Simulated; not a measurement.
In doubt: one-shot GW on d or f shells is unsure, so the values of those runs are not to be relied on.

Related calculations, starting from TaAgO3 (R3c).

```
Ta Ag O
1.0
     2.76405    1.59583    4.57197
    -2.76405    1.59583    4.57197
     0.00000   -3.19165    4.57197
Ta Ag O
2 2 6
Direct
  0.99736 0.99736 0.99736
  0.49736 0.49736 0.49736
  0.24900 0.24900 0.24900
  0.74900 0.74900 0.74900
  0.81778 0.68563 0.25243
  0.25243 0.81778 0.68563
  0.68563 0.25243 0.81778
  0.75243 0.18563 0.31778
  0.18563 0.31778 0.75243
  0.31778 0.75243 0.18563
```

Geometry: measured cell, ions relaxed with LDA. The runs that relaxed it are not among those shown. Spin-orbit coupling is left out unless a run names it.

G0W0 on LDA, 4×4×4 mesh, hard PAW files, bands and screening cutoff raised together. Program: an electronic-structure code.

```
               run  1000 / bands  G0W0 gap (eV)
2099 bands, 380 eV        0.4764          3.507
 783 bands, 190 eV         1.277          3.405
 380 bands, 110 eV         2.632          3.329
```

Fit the values against 1000 / bands by a straight line and predict the withheld run, 1282 bands, 270 eV (1000 / bands = 0.78). How good is the prediction?

Least squares: the means are x = 1.462 and y = 3.414 eV; Σ(x − x̄)(y − ȳ) = -0.1893 and Σ(x − x̄)² = 2.373, so the slope is -0.07975.

G0W0: 3.530 −0.0798 x eV, with an r.m.s. residual of 0.017 eV. It predicts 3.468 eV; the run gave 3.457 eV, a miss of −0.011 eV, 6 % of the range of the series. The prediction is good.

With all rows in place the slope between neighbours lies between -0.1658 and -0.05609, so the series is no line and its intercept is not to be trusted; the two rows nearest to it give 3.586 eV.

Limits: not at the basis limit; d shell near the gap, gap tends to lie low; no spin-orbit coupling.

Measured cost of this study's runs, whether or not they are used above (G0W0, LDA, TaAgO3, 10 atoms, k-mesh 4×4×4, cutoff 930 eV, contour deformation), all on 1 × NVIDIA H100 80GB HBM3 (shared by up to 3 runs) with 4 threads of AMD EPYC 7R13 (Zen 3), shared host:

| empty bands | screening cutoff | wall time |
| --- | --- | --- |
| 316 | 110 eV | 51 s |
| 719 | 190 eV | 2 min |
| 1218 | 270 eV | 4.6 min |
| 2035 | 380 eV | 9.3 min |

[Paths, hosts, dates, memory and timing lines, banners, echoed tables and standing remarks are left out of the program output.]

[Logs are printed without paths, hosts, clocks, repeated set-up lines and the standing remarks that a program may print on its own settings, such as how far it seeks lower states.]

[Runs of the session that timed out or met a known fault of the program may be left out.]

[Cells called generated may have been cut or substituted from an entry of the Crystallography Open Database or the Materials Project.]

[Hosts, paths, dates, database ids (printed as entryN), source tags and the programs' standing remarks are cut or masked in the printed files.]
